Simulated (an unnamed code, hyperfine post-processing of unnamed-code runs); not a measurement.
# 17O NMR of paramagnetic VClO

Aim: the shifts that the unpaired electrons of V give to the NMR lines of 17O and 35Cl in VClO at 320 K.

Calculated with the unnamed code; DFT, PBEsol+U, plane-wave PAW, default files (PAW set soft_2), collinear spin, scalar-relativistic.

In doubt: where a d or f shell is part filled, a hybrid can land on a higher state (unnamed code), so the values of those runs are not to be relied on.

**1. Starting point**

It takes space group Pmmn (No. 59, orthorhombic). Conventional cell: a = 3.300 Å, b = 3.780 Å, c = 7.910 Å, α = 90.00°, β = 90.00°, γ = 90.00°. Nearest to V lie 4 O at 1.97 to 2.08 Å and 2 Cl at 2.37 Å. Nearest to Cl lie 2 V at 2.37 Å. Nearest to O lie 4 V at 1.97 to 2.08 Å. Farther neighbours and most contacts between anions are not listed.

Coordinates:

```cif
data_structure
_symmetry_space_group_name_H-M 'P 1'
_symmetry_Int_Tables_number 1
_cell_length_a 3.3000
_cell_length_b 3.7800
_cell_length_c 7.9100
_cell_angle_alpha 90.000
_cell_angle_beta 90.000
_cell_angle_gamma 90.000
_cell_volume 98.67
loop_
_atom_site_label
_atom_site_type_symbol
_atom_site_fract_x
_atom_site_fract_y
_atom_site_fract_z
_atom_site_occupancy
V1 V 0.50000 0.00000 0.88410 1
V2 V 0.00000 0.50000 0.11590 1
Cl3 Cl 0.00000 0.00000 0.66931 1
Cl4 Cl 0.50000 0.50000 0.33069 1
O5 O 0.00000 0.00000 0.04489 1
O6 O 0.50000 0.50000 0.95511 1
```

The cell is an entry of the Crystallography Open Database; it need not be the form that is stable at ambient conditions. The atoms were relaxed beforehand at this level of theory at fixed cell, with all moments parallel.

**2. The ferromagnetic state**

The hyperfine field is read from the state with all V moments parallel, which stands for the saturated paramagnet. A Hubbard U holds the open shell closer to the ion than the plain functional does, which changes how much spin reaches the ligands.

Input file input.yaml:

```yaml
crystal:
  lattice:
    - [3.3, 0.0, 0.0]
    - [0.0, 3.78, 0.0]
    - [0.0, 0.0, 7.91]
  atoms:
    - { symbol: V, position: [0.5, 0.0, 0.8840998585], spin: 2.0 }
    - { symbol: V, position: [0.0, 0.5, 0.1159001415], spin: 2.0 }
    - { symbol: Cl, position: [0.0, 0.0, 0.6693127326] }
    - { symbol: Cl, position: [0.5, 0.5, 0.3306872674] }
    - { symbol: O, position: [0.0, 0.0, 0.0448934488] }
    - { symbol: O, position: [0.5, 0.5, 0.9551065512] }
magnetization:
  spin_polarized: true
kpoints:
  mp_grid: { grid: [7, 6, 3] }
scf:
  lower_state_search: "off"
  occupations: { method: fermi_dirac, width: 0.02 }
hamiltonian:
  xc: pbesol
  hubbard: [{ species: V, l: d, u_eff: 3.25 }]
output:
  efg:
    contact_densities: true
    quadrupole_moments_barn: { V: -0.052, Cl: -0.08112, O: -0.02558 }
  forces: false
  write_density: true
  write_potential: true
  elf: true
  volumetric_format: npy
```

Launch:

```console
$ dft run input.yaml --threads 4 --pin off --max-ram 8192MiB --backend cpu --events-out ev --progress --plain --runs-dir out
```

Numbers of over 12 decimals in the logs are rounded to 6 here.

Log:

```text
[a pick of lines, long numbers rounded; other set-up, energy and force rows are left out]
Functional definition: PBEsol
Crystal: 6 atoms, lattice volume = 98.669 Å³
Basis set: ecut = 420 eV, 1957 PW (Γ)
Symmetry: 8 space group operations
Magnetic group: BNS 59.405 (UNI 503), of the structure as read, at distance tolerance 4.6e-5 Å
k-points: 32 of 126
Functional: x = pbesol(κ = 0.804, μ = 0.123457), c = pbesol(β = 0.046)
SCF iter   1: F=—  HF=-9023.206079 eV  |F-HF|=—  |Δ(HF+E_count)|=         —  Δρ=1.61e-1 (↑1.61e-1 ↓7.55e-2)  dr2=1.53e2  dr2_m=1.92e0  M=4.149 μB ∫|m|=7.119 μB  β_m=1.00  ethr=3.10e-3  ⟨swp⟩=6.9  Hψ=9188  notcnv=0
preconditioner: auto → Kerker (q_TF=auto, 2.452 Å⁻¹)  [metal: Δε(μ)=0.023 eV  Ē_g=8.030 eV  σ=0.020 eV  W_gap=0.28  n_scr=22 (ndim 8)  ℏωp=22.4 eV  f_vac=0.060  D(μ)=1.40/eV (n_scr^D=4)]
SCF iter   2: F=—  HF=-9015.107431 eV  |F-HF|=—  |Δ(HF+E_count)|=    8.10e0  Δρ=4.36e-2 (↑4.36e-2 ↓2.62e-2)  dr2=8.04e0  dr2_m=5.28e-1  M=4.000 μB ∫|m|=5.378 μB  β_m=0.30  ethr=3.10e-3  ⟨swp⟩=3.3  Hψ=5253  notcnv=0  defer=138
SCF iter   3: F=—  HF=-9015.051871 eV  |F-HF|=—  |Δ(HF+E_count)|=   5.56e-2  Δρ=3.03e-2 (↑3.03e-2 ↓1.90e-2)  dr2=5.19e0  dr2_m=2.88e-1  M=4.000 μB ∫|m|=5.309 μB  β_m=0.30  ethr=3.10e-3  ⟨swp⟩=2.3  Hψ=3551  notcnv=0  defer=138
SCF iter   4: F=—  HF=-9014.727649 eV  |F-HF|=—  |Δ(HF+E_count)|=   3.24e-1  Δρ=1.92e-2 (↑1.92e-2 ↓1.71e-2)  dr2=1.53e0  dr2_m=1.79e-1  M=4.000 μB ∫|m|=5.124 μB  β_m=0.30  ethr=3.10e-3  ⟨swp⟩=2.2  Hψ=3972  notcnv=0  defer=138
SCF iter   5: F=—  HF=-9014.714316 eV  |F-HF|=—  |Δ(HF+E_count)|=   1.33e-2  Δρ=2.10e-2 (↑2.10e-2 ↓1.40e-2)  dr2=5.48e-1  dr2_m=2.02e-1  M=4.000 μB ∫|m|=4.798 μB  β_m=0.30  ethr=2.94e-3  ⟨swp⟩=3.0  Hψ=4080  notcnv=0  defer=134
SCF iter   6: F=—  HF=-9014.872549 eV  |F-HF|=—  |Δ(HF+E_count)|=   1.58e-1  Δρ=1.61e-2 (↑1.61e-2 ↓1.23e-2)  dr2=1.83e-1  dr2_m=1.38e-1  M=4.000 μB ∫|m|=4.706 μB  β_m=0.30  ethr=1.05e-3  ⟨swp⟩=2.5  Hψ=3365  notcnv=0  defer=134
SCF iter   7: F=—  HF=-9015.097275 eV  |F-HF|=—  |Δ(HF+E_count)|=   2.25e-1  Δρ=1.17e-2 (↑9.57e-3 ↓1.17e-2)  dr2=5.06e-2  dr2_m=9.17e-2  M=4.000 μB ∫|m|=4.619 μB  β_m=0.30  ethr=3.51e-4  ⟨swp⟩=2.2  Hψ=4121  notcnv=0  defer=131
SCF iter   8: F=—  HF=-9015.276575 eV  |F-HF|=—  |Δ(HF+E_count)|=   1.79e-1  Δρ=8.97e-3 (↑8.97e-3 ↓8.36e-3)  dr2=1.48e-2  dr2_m=6.45e-2  M=4.000 μB ∫|m|=4.516 μB  β_m=0.65  ethr=9.73e-5  ⟨swp⟩=2.5  Hψ=2972  notcnv=0  defer=128
SCF iter   9: F=—  HF=-9015.560743 eV  |F-HF|=—  |Δ(HF+E_count)|=   2.84e-1  Δρ=5.03e-3 (↑3.45e-3 ↓5.03e-3)  dr2=4.81e-2  dr2_m=1.86e-3  M=4.000 μB ∫|m|=4.278 μB  β_m=0.58  ethr=2.84e-5  ⟨swp⟩=3.9  Hψ=5102  notcnv=0  defer=128
SCF iter  10: F=—  HF=-9015.553745 eV  |F-HF|=—  |Δ(HF+E_count)|=   7.00e-3  Δρ=1.80e-3 (↑1.80e-3 ↓9.96e-4)  dr2=2.07e-3  dr2_m=1.43e-3  M=4.000 μB ∫|m|=4.234 μB  β_m=0.77  ethr=2.84e-5  ⟨swp⟩=2.4  Hψ=4309  notcnv=0  defer=155
SCF iter  11: F=—  HF=-9015.555947 eV  |F-HF|=—  |Δ(HF+E_count)|=   2.20e-3  Δρ=6.95e-4 (↑6.95e-4 ↓6.09e-4)  dr2=6.31e-4  dr2_m=2.79e-4  M=4.000 μB ∫|m|=4.222 μB  β_m=0.88  ethr=3.97e-6  ⟨swp⟩=2.2  Hψ=3601  notcnv=0  defer=155
SCF iter  12: F=—  HF=-9015.556888 eV  |F-HF|=—  |Δ(HF+E_count)|=   9.42e-4  Δρ=1.56e-4 (↑1.56e-4 ↓9.41e-5)  dr2=1.99e-4  dr2_m=3.16e-6  M=4.000 μB ∫|m|=4.202 μB  β_m=0.94  ethr=1.21e-6  ⟨swp⟩=2.2  Hψ=3346  notcnv=0  defer=155
SCF iter  13: F=—  HF=-9015.556920 eV  |F-HF|=—  |Δ(HF+E_count)|=   3.18e-5  Δρ=8.35e-5 (↑8.35e-5 ↓6.87e-5)  dr2=6.88e-5  dr2_m=9.10e-7  M=4.000 μB ∫|m|=4.200 μB  β_m=0.96  ethr=3.83e-7  ⟨swp⟩=2.1  Hψ=2855  notcnv=0  defer=155
SCF iter  14: F=—  HF=-9015.556908 eV  |F-HF|=—  |Δ(HF+E_count)|=   1.22e-5  Δρ=5.77e-5 (↑5.77e-5 ↓4.09e-5)  dr2=2.70e-5  dr2_m=1.12e-6  M=4.000 μB ∫|m|=4.200 μB  β_m=0.98  ethr=1.32e-7  ⟨swp⟩=2.2  Hψ=3168  notcnv=0  defer=155
SCF iter  15: F=—  HF=-9015.556907 eV  |F-HF|=—  |Δ(HF+E_count)|=   1.06e-6  Δρ=1.37e-5 (↑1.36e-5 ↓1.37e-5)  dr2=2.43e-6  dr2_m=3.80e-8  M=4.000 μB ∫|m|=4.201 μB  β_m=0.99  ethr=5.19e-8  ⟨swp⟩=2.0  Hψ=2743  notcnv=0  defer=155
SCF iter  16: F=—  HF=-9015.556907 eV  |F-HF|=—  |Δ(HF+E_count)|=   2.47e-7  Δρ=5.72e-6 (↑5.72e-6 ↓5.00e-6)  dr2=2.02e-7  dr2_m=9.23e-9  M=4.000 μB ∫|m|=4.201 μB  β_m=0.99  ethr=4.67e-9  ⟨swp⟩=2.0  Hψ=2758  notcnv=0  defer=155
SCF iter  17: F=-9015.556907 eV  HF=-9015.556907 eV  |F-HF|=2.97e-9  |Δ(HF+E_count)|=   9.40e-8  Δρ=2.43e-6 (↑2.43e-6 ↓1.80e-6)  dr2=2.01e-8  dr2_m=6.12e-10  M=4.000 μB ∫|m|=4.201 μB  ethr=1.92e-10  ⟨swp⟩=7.8  Hψ=6590  notcnv=0
SCF 1 converged in 17 iterations: F = -9015.556907 eV  dr2 = 2.01e-8
SCF converged after 17 iterations
Magnetization: 4.0000 μB (28.0000 up, 24.0000 down)
Absolute magnetization: 4.2004 μB (∫|ρ↑−ρ↓|, with the PAW one-centre terms)
Per-site moments (μB) at R_I (Å): [(1.536576, 0.813323), (1.536576, 0.813323), (-0.012711, 0.976936), (-0.012711, 0.976936), (-0.018588, 0.813323), (-0.018588, 0.813323)]
Free energy (F): -9015.556907 eV
Fermi energy:    7.055343 eV
--- PAW observables at the nuclei: V_zz in 10²¹ V/m², potentials from the cell's mean, atoms counted from 1 ---
  atom   1  V  V_zz =    -7.136739   η = 0.4581   by run symmetry: allowed   C_q = +8.9734 MHz
            electrostatic potential = -2686.936286 V   contact ρ = 65837.028990 e/Å³   contact ρ_s (e/Å³): all electrons -1.041472, valence +2.236932
  atom   2  V  V_zz =    -7.136739   η = 0.4581   by run symmetry: allowed   C_q = +8.9734 MHz
            electrostatic potential = -2686.936286 V   contact ρ = 65837.028990 e/Å³   contact ρ_s (e/Å³): all electrons -1.041472, valence +2.236932
  atom   3  Cl V_zz =    -6.449924   η = 0.1257   by run symmetry: allowed   C_q = +12.6514 MHz
            electrostatic potential = -1775.972670 V   contact ρ = 24017.980226 e/Å³   contact ρ_s (e/Å³): all electrons +0.035099, valence +0.027474
  atom   4  Cl V_zz =    -6.449924   η = 0.1257   by run symmetry: allowed   C_q = +12.6514 MHz
            electrostatic potential = -1775.972670 V   contact ρ = 24017.980226 e/Å³   contact ρ_s (e/Å³): all electrons +0.035099, valence +0.027474
  atom   5  O  V_zz =    +1.848662   η = 0.0157   by run symmetry: allowed   C_q = -1.1434 MHz
            electrostatic potential = -620.747046 V   contact ρ = 2142.647315 e/Å³   contact ρ_s (e/Å³): all electrons -0.274396, valence -0.305564
  atom   6  O  V_zz =    +1.848662   η = 0.0157   by run symmetry: allowed   C_q = -1.1434 MHz
            electrostatic potential = -620.747046 V   contact ρ = 2142.647315 e/Å³   contact ρ_s (e/Å³): all electrons -0.274396, valence -0.305564
--- Band table (eV; the first three rows and the last of 64) ---
  k-point 0 ↑: bands = ["-58.4683", "-58.4459", "-32.5616", "-32.5480", "-32.4733", "-32.4683", "-32.1750", "-32.1195", "-12.4954", "-11.1283", "-8.5047", "-8.3286", "0.2925", "0.6867", "1.4776", "1.5242", "3.0589", "3.2269", "4.0236", "4.0377", "4.0528", "4.2241", "4.3152", "4.3960", "4.6786", "4.8288", "5.1349", "5.7267", "8.8650", "9.1445", "9.3101", "9.8389", "9.8643", "10.1398"]
  k-point 1 ↑: bands = ["-58.4683", "-58.4458", "-32.5616", "-32.5480", "-32.4733", "-32.4683", "-32.1750", "-32.1195", "-12.4945", "-11.1283", "-8.5612", "-8.2681", "0.1743", "0.6868", "1.5258", "1.6719", "3.1873", "3.2139", "3.8786", "3.9677", "4.1356", "4.1363", "4.3153", "4.3847", "4.7235", "4.7476", "5.1348", "5.7222", "8.8131", "9.1993", "9.2719", "9.7474", "9.9721", "10.2218"]
  k-point 2 ↑: bands = ["-58.4663", "-58.4468", "-32.5676", "-32.5608", "-32.4694", "-32.4685", "-32.1709", "-32.1229", "-12.3460", "-11.1365", "-8.4603", "-8.3084", "0.1280", "0.9266", "1.4505", "1.4842", "2.7874", "3.0026", "3.7024", "3.7504", "4.0170", "4.0654", "4.1922", "4.2010", "4.6938", "5.3505", "5.3711", "5.7599", "8.4354", "8.5841", "9.7124", "9.8682", "9.9002", "10.4933"]
  k-point 31 ↓: bands = ["-56.5505", "-56.5505", "-30.9219", "-30.9219", "-30.7380", "-30.7380", "-29.9931", "-29.9931", "-11.3029", "-11.3029", "-7.8953", "-7.8953", "0.3901", "0.3901", "2.2420", "2.2420", "2.6716", "2.6716", "2.9283", "2.9283", "3.6027", "3.6027", "4.0181", "4.0181", "9.0515", "9.0515", "10.4634", "10.4634", "10.8713", "10.8713", "11.0011", "11.0011", "11.5095", "11.5095"]
Occupation matrices written to <dir>
```

The job ended after 12 s (4 threads of Arm Neoverse N1, shared host; peak memory 0.59 GiB; 44 s of CPU time).

The cell holds 4.00 μB on 2 V, so S = 1.00. The contact field is B = (2μ₀/3) μB ρ_s, 7.769 T for 1 e/Å³, and A_iso = γB/(2πS) sums over all ions. The valence part leaves out the polarisation of the shells that the files keep in the core (H has none; for Li and Na most or all inner electrons count as valence):

| site | atom | atoms in cell | links to V | field (T) | valence part (T) | A_iso (MHz) |
| --- | --- | --- | --- | --- | --- | --- |
| O | 5 | 2 | bonded to 4 V at 1.97 to 2.08 Å | -2.13 | -2.37 | 12.3 |
| Cl | 3 | 2 | bonded to 2 V at 2.37 Å | 0.273 | 0.213 | 1.14 |

Spin density in the ac plane at fractional y = 0.000, with atoms of V and Cl and O within 0.2 Å of it.

Values in e/Å³, 24 rows by 14 columns, each cell a mean:
```
0.0 0.0 0.0 0.0 0.0 0.1 0.6 0.8 0.5 0.1 0.0 0.0 0.0 0.0
0.0 0.0 0.0 0.1 0.2 0.5 1.2 1.6 1.1 0.4 0.2 0.1 0.0 0.0
0.0 0.0 0.1 0.2 0.5 1.2 2.0 2.4 1.9 1.0 0.4 0.1 0.1 0.0
0.0 0.0 0.0 0.1 0.1 0.4 1.1 1.5 1.0 0.3 0.1 0.1 0.0 0.0
0.0 0.0 0.0 0.0 0.0 0.1 0.5 0.8 0.5 0.1 0.0 0.0 0.0 0.0
0.0 0.0 0.0 0.0 0.0 0.1 0.2 0.2 0.2 0.1 0.0 0.0 0.0 0.0
0.0 0.0 0.0 0.0 0.0 0.0 0.0 0.0 0.0 0.0 0.0 0.0 0.0 0.0
0.0 0.0 0.0 0.0 0.0 0.0 0.0 0.0 0.0 0.0 0.0 0.0 0.0 0.0
0.0 0.0 0.0 0.0 0.0 0.0 0.0 0.0 0.0 0.0 0.0 0.0 0.0 0.0
0.0 0.0 0.0 0.0 0.0 0.0 0.0 0.0 0.0 0.0 0.0 0.0 0.0 0.0
0.0 0.0 0.0 0.0 0.0 0.0 0.0 0.0 0.0 0.0 0.0 0.0 0.0 0.0
0.0 0.0 0.0 0.0 0.0 0.0 0.0 0.0 0.0 0.0 0.0 0.0 0.0 0.0
0.0 0.0 0.0 0.0 0.0 0.0 0.0 0.0 0.0 0.0 0.0 0.0 0.0 0.0
0.0 0.0 0.0 0.0 0.0 0.0 0.0 0.0 0.0 0.0 0.0 0.0 0.0 0.0
0.0 0.0 0.0 0.0 0.0 0.0 0.0 0.0 0.0 0.0 0.0 0.0 0.0 0.0
0.0 0.0 0.0 0.0 0.0 0.0 0.0 0.0 0.0 0.0 0.0 0.0 0.0 0.0
0.0 0.0 0.0 0.0 0.0 0.0 0.0 0.0 0.0 0.0 0.0 0.0 0.0 0.0
0.0 0.0 0.0 0.0 0.0 0.0 0.0 0.0 0.0 0.0 0.0 0.0 0.0 0.0
0.0 0.0 0.0 0.0 0.0 0.0 0.0 0.0 0.0 0.0 0.0 0.0 0.0 0.0
0.0 0.0 0.0 0.0 0.0 0.0 0.0 0.0 0.0 0.0 0.0 0.0 0.0 0.0
0.0 0.0 0.0 0.0 0.0 0.0 0.0 0.0 0.0 0.0 0.0 0.0 0.0 0.0
0.0 0.0 0.0 0.0 0.0 0.0 0.0 0.0 0.0 0.0 0.0 0.0 0.0 0.0
0.0 0.0 0.0 0.0 0.0 0.0 0.0 0.1 0.0 0.0 0.0 0.0 0.0 0.0
0.0 0.0 0.0 0.0 0.0 0.1 0.2 0.2 0.1 0.1 0.0 0.0 0.0 0.0
```
Columns run along a (3.3 Å), rows up along c (7.9 Å). Atoms in or near the plane, at fractional coordinates: V at (0.50, 0.88), Cl at (0.00, 0.67), O at (0.00, 0.04).

**3. Reversing single moments**

Above the ordering point the moments are not free: their couplings set the Weiss constant, which scales every shift. Reversing one ion measures these couplings, and shows at once how much of each shift that ion sends.

input.yaml, the sections that differ from step 2:

```yaml
crystal:
  lattice:
    - [3.3, 0.0, 0.0]
    - [0.0, 3.78, 0.0]
    - [0.0, 0.0, 7.91]
  atoms:
    - { symbol: V, position: [0.5, 0.0, 0.8840998585], spin: -1.5 }
    - { symbol: V, position: [0.0, 0.5, 0.1159001415], spin: 1.5 }
    - { symbol: Cl, position: [0.0, 0.0, 0.6693127326] }
    - { symbol: Cl, position: [0.5, 0.5, 0.3306872674] }
    - { symbol: O, position: [0.0, 0.0, 0.0448934488] }
    - { symbol: O, position: [0.5, 0.5, 0.9551065512] }
output:
  efg:
    contact_densities: true
    quadrupole_moments_barn: { V: -0.052, Cl: -0.08112, O: -0.02558 }
  forces: false
# magnetization, kpoints, scf, hamiltonian: as in step 2
```

Log:

```text
[a pick of lines, long numbers rounded; other set-up, energy and force rows are left out]
[...]
atom   1  V  V_zz =    -7.139596   η = 0.4732   by run symmetry: allowed   C_q = +8.9770 MHz
[...]
atom   2  V  V_zz =    -7.139782   η = 0.4732   by run symmetry: allowed   C_q = +8.9772 MHz
[...]
atom   3  Cl V_zz =    -6.464372   η = 0.1331   by run symmetry: allowed   C_q = +12.6797 MHz
[...]
atom   4  Cl V_zz =    -6.464197   η = 0.1331   by run symmetry: allowed   C_q = +12.6793 MHz
[...]
atom   5  O  V_zz =    +1.963088   η = 0.2154   by run symmetry: allowed   C_q = -1.2142 MHz
[...]
atom   6  O  V_zz =    +1.962816   η = 0.2154   by run symmetry: allowed   C_q = -1.2140 MHz
[...]
Occupation matrices written to <dir>
```

The job ended after 18 s (4 threads; peak memory 0.52 GiB; 70 s of CPU time).

The parallel state has -9015.5569 eV at zero smearing. Each flip reverses one ion with all its periodic images. It gives an energy and, by half the change of the contact field, the share of that set of ions in each shift at 320 K (ppm; atoms of one site can get unlike shares):

| atom reversed | energy (eV) | change (meV) | O | Cl |
| --- | --- | --- | --- | --- |
| V1 | -9015.5279 | 29.0 | -4490 / -1470 | 339 / 425 |

In mean-field theory Θ = ΔE (S + 1) / (6 S k_B): Θ = 112 K. Couplings between an ion and its own images are missing, and in this cell images lie no farther than 1.2 times the shortest distance between magnetic ions, so couplings that may matter are lost and this Θ is not relied on. Θ = 0 is used for the shifts.

**4. Other levels of theory**

Spin transfer to the ligands hangs on how far the functional delocalises the open shell, so other levels show how much the fields depend on it.

Contact fields (T) with all moments parallel; times on 4 threads of Arm Neoverse N1, shared host. B3LYP ran on a 5×4×2 mesh, against 7×6×3 for the first row.

| level | moment (μB) | time | O | Cl |
| --- | --- | --- | --- | --- |
| PBEsol +U V 3.25 eV | 4.00 | 12 s | -2.13 | 0.273 |
| PBEsol +U V 2 eV | 4.00 | 11 s | -1.88 | 0.450 |
| PBEsol, all-electron datasets (gap closed) | 4.00 | 29 s | -0.760 | 0.420 |
| B3LYP (in doubt) | 4.00 | 88 s | -0.647 | 0.874 |

**5. Scaling to the paramagnet**

The shift is δ = B · g μB (S + 1) / (3 k_B (T − Θ)) with g = 2; at 320 K and Θ = 0 K one tesla gives 2799 ppm. The anisotropy is a sum over point dipoles on the V ions, scaled alike; on atoms bound to V, spin in their own p shell adds an anisotropy that this leaves out.

| site | nucleus | δ_iso (ppm) | with the calculated Θ | reduced anisotropy (ppm) | asymmetry |
| --- | --- | --- | --- | --- | --- |
| O | 17O | -5970 | -9190 | -1540 | 0.91 |
| Cl | 35Cl | 763 | 1180 | -796 | 0.76 |

The reduced anisotropy is δ_zz − δ_iso, with zz the principal value farthest from δ_iso. The Weiss constant adds its own doubt: exchange couplings from semilocal functionals with a U can miss even their sign, and a Θ lower by 100 K would lower every shift by 24 %.

17O MAS at 2.35 T (13.6 MHz), 20 kHz, 320 K; contact and dipolar shift alone, no orbital or quadrupolar part; lines under 1.5 % of the strongest are left out. NMR lines, with heights relative to the strongest:

| position (ppm) | label | intensity |
| --- | --- | --- |
| -8914.5 | O -2 | 1.7 |
| -7440.6 | O -1 | 10 |
| -5966.7 | O centre | 100 |
| -4492.8 | O +1 | 10 |

**6. Results**

```
spin of V                                    : 1.00
Weiss constant, mean field (rough, not used) : 112 K
17O contact shift at 320 K, Θ = 0 K          : -5970 ppm
35Cl contact shift at 320 K, Θ = 0 K         : 763 ppm
```

What this shows: At 320 K the V moments shift 17O on O by -5970 ppm and 35Cl on Cl by 763 ppm, scaled with a pure Curie law. No measured Weiss constant is at hand, and the one from single flips is too rough to scale with, so the shifts are given for a pure Curie law; each 30 K of Θ would move them by about 9 %. The calculated Θ of 112 K would multiply them by 1.54. Over the levels shown that keep the moment and carry no mark, the field at O runs from -2.13 T (PBEsol +U V 3.25 eV) to -1.88 T (PBEsol +U V 2 eV). 2 further runs of this session (trial settings, or flips that did not finish) are not shown. All this holds only well above the ordering temperature and the strongest exchange, neither of which is computed. The orbital (chemical) shift and the pseudocontact shift from g anisotropy are not included. The moment is taken as spin only; V in this state can carry an orbital part, which tends to lower the real effective moment. For anions bound to the magnetic ion the point-dipole anisotropy lacks the spin in their own p orbitals, and their lines are broad and relax fast. The dipole sum is for a spherical crystallite; bulk susceptibility, which broadens real lines, and quadrupolar couplings are left out.

[Logs are printed without paths, hosts, clocks, repeated set-up lines and the standing remarks that a program may print on its own settings, such as how far it seeks lower states.]

[Hosts, paths, dates, database ids (printed as entryN), source tags and the programs' standing remarks are cut or masked in the printed files.]
